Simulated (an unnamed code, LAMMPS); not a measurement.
**What do other settings change for glassy 40SiO2-28Al2O3-16Li2O-16SrO (mol %) (85 atoms)?**

Density of this cell: 3.29 g/cm³. The cell holds 85 atoms: 10 Si, 14 Al, 8 Li, 4 Sr and 49 O. Its edges and angles: a = 9.775 Å, b = 9.775 Å, c = 9.775 Å, α = 90.0°, β = 90.0°, γ = 90.0°. 85 atoms (10 Si, 14 Al, 8 Li, 4 Sr, 49 O) placed at random at 3.29 g/cm³, melted at 4000 K for 10 ps at fixed volume with the Morse and Coulomb pair potential with partial charges (Pedone, Malavasi, Menziani, Cormack and Segre, J. Phys. Chem. B 110, 11780 (2006)). Quenched from 4000 K to 300 K at 6 K/ps and fixed volume, held 5 ps, then minimised at fixed cell.

Geometry: as in the input.

Reference run: Kohn-Sham DFT, PBE, PAW (set soft_2), plane waves (unnamed code), cutoff 420 eV, Γ point, fixed occupations.

* r.m.s. force component: 0.831 eV/Å
* pressure: 9.583 GPa
* gap (highest filled to lowest empty level): 4.09 eV
* SCF cycles: 9
* time: 14 s on 4 threads of Arm Neoverse V1, shared host

Variants, in no order:
A. own harder PAW set (930 eV)
B. functional HSE06
C. support functions low
D. functional BLYP

Q: Order the variants from the smallest to the largest r.m.s. change of the forces.

C, A, D, B.

| variant | Δ force, r.m.s. (meV/Å) | share of r.m.s. force (%) |
| --- | --- | --- |
| C. support functions low | 0.696 | 0.0837 |
| A. own harder PAW set (930 eV) | 6.45 | 0.776 |
| D. functional BLYP | 35.3 | 4.25 |
| B. functional HSE06 | 146 | 17.5 |

[Hosts, paths, dates, database ids (printed as entryN), source tags and the programs' standing remarks are cut or masked in the printed files.]
